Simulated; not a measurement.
# Collinear magnetic orders of CoO

Does CoO prefer parallel or opposed moments?

Method: PBEsol with U = 3.5 eV on Co d; plane-wave spin-polarised DFT, collinear, PAW, self-consistent single point; PAW set soft_1.

**1. The starting structure**

It takes space group I4/mmm (No. 139, tetragonal). Conventional cell: a = 3.016 Å, b = 3.016 Å, c = 4.214 Å, α = 90.00°, β = 90.00°, γ = 90.00°. Co has 6 O at 2.11 to 2.13 Å nearest. Nearest to O lie 6 Co at 2.11 to 2.13 Å. Farther neighbours and most contacts between anions are not listed.

**2. Order 1, typed as ferro +**

The density is converged from the given moments; the state reached depends on that start.

All moments start parallel, the simplest order.

Input file input.yaml:

```yaml
crystal:
  lattice:
    - [-1.508, 1.508, 2.1072475377]
    - [1.508, -1.508, 2.1072475377]
    - [1.508, 1.508, -2.1072475377]
  atoms:
    - { symbol: Co, position: [0.0, 0.0, 0.0], spin: 3.0 }
    - { symbol: O, position: [0.5, 0.5, 0.0] }
magnetization:
  spin_polarized: true
kpoints:
  mp_grid: { grid: [12, 12, 12] }
hamiltonian:
  xc: pbesol
  hubbard:
    sites: [{ species: Co, l: d, u_eff: 3.5 }]
    projectors: ortho-atomic
  pseudopotentials: { kind: paw, paw: { folder: soft_1 }, xc_functional: pbe }
scf:
  occupations: { method: fermi_dirac, width: 0.05 }
checkpoint:
  write: ground.run
  compress: false
  write_wavefunctions: false
  write_every: 100000
```

The run is started by

```bash
$ dft run input.yaml --threads 4 --pin off --max-ram 8192MiB --backend cpu --events-out ev --progress --plain --runs-dir out
```

Planned after this: run 2 (antiferro q=(1/2,1/2,1/2) +−); order 3, typed as antiferro q=(0,0,1/2) +−; run 4 (antiferro q=(0,1/2,0) +−); start 5: ferro +; run 6 (antiferro q=(0,0,1/2) +−); start 7: antiferro q=(1/2,1/2,1/2) +−; ranking; against a Heisenberg model. Settings of the main run: cutoff 420 eV, 12×12×12 k-mesh, Fermi-Dirac occupations, smearing width 0.05 eV, start orbitals atoms, PAW set soft 1.

What does the calculation give for the largest site moment in that state and next state?

Of the runs that finished, the antiferromagnetic state from the start «antiferro q=(0,1/2,0) +−» lies lowest, with moments up to 2.51 μB, 103 meV a magnetic atom below the next, a ferromagnetic state. The moments on Co change by no more than 3 % between the orders, so they keep their size. The couplings rank the orders as the self-consistent runs do; the largest miss is 17.3 meV, on an order at 123 meV.

| Quantity | Value |
| --- | --- |
| lowest state found | antiferromagnetic (started as antiferro q=(0,1/2,0) +−) |
| largest site moment in that state | 2.51 μB |
| net moment a cell in that state | 0 μB |
| next state | ferromagnetic, 103 meV a magnetic atom higher |

Measured cost of this study's runs, whether or not they are used above (PBEsol+U, spin-polarised, CoO, cutoff 420 eV), all on 4 threads of Arm Neoverse V2, shared host:

| run | atoms | k-mesh | runs | wall time |
| --- | --- | --- | --- | --- |
| SCF | 2 | 12×12×12 | 2 | 4.7 to 57 s each |
| SCF | 4 | 6×12×12 | 2 | 13 s each |
| SCF | 4 | 12×12×6 | 2 | 17 to 18 s each |
| SCF | 4 | 12×6×12 | 1 | 8.4 s |
| SCF, exchange couplings and bands, from a saved state | 4 | 12×6×12 | 1 | 15 min |

Each time is that of one step. Some steps read the files of earlier runs, which need not all be listed here.

[Logs and program files are shortened in this print: banners, set-up blocks, solver, clock and traceback lines can be left out without a mark of their own.]

[Logs are printed without paths, hosts, clocks, repeated set-up lines and the standing remarks that a program may print on its own settings, such as how far it seeks lower states.]

[Hosts, paths, dates, database ids (printed as entryN), source tags and the programs' standing remarks are cut or masked in the printed files.]

[Where a cell is said to come from a database of computed structures, the database is the Materials Project.]
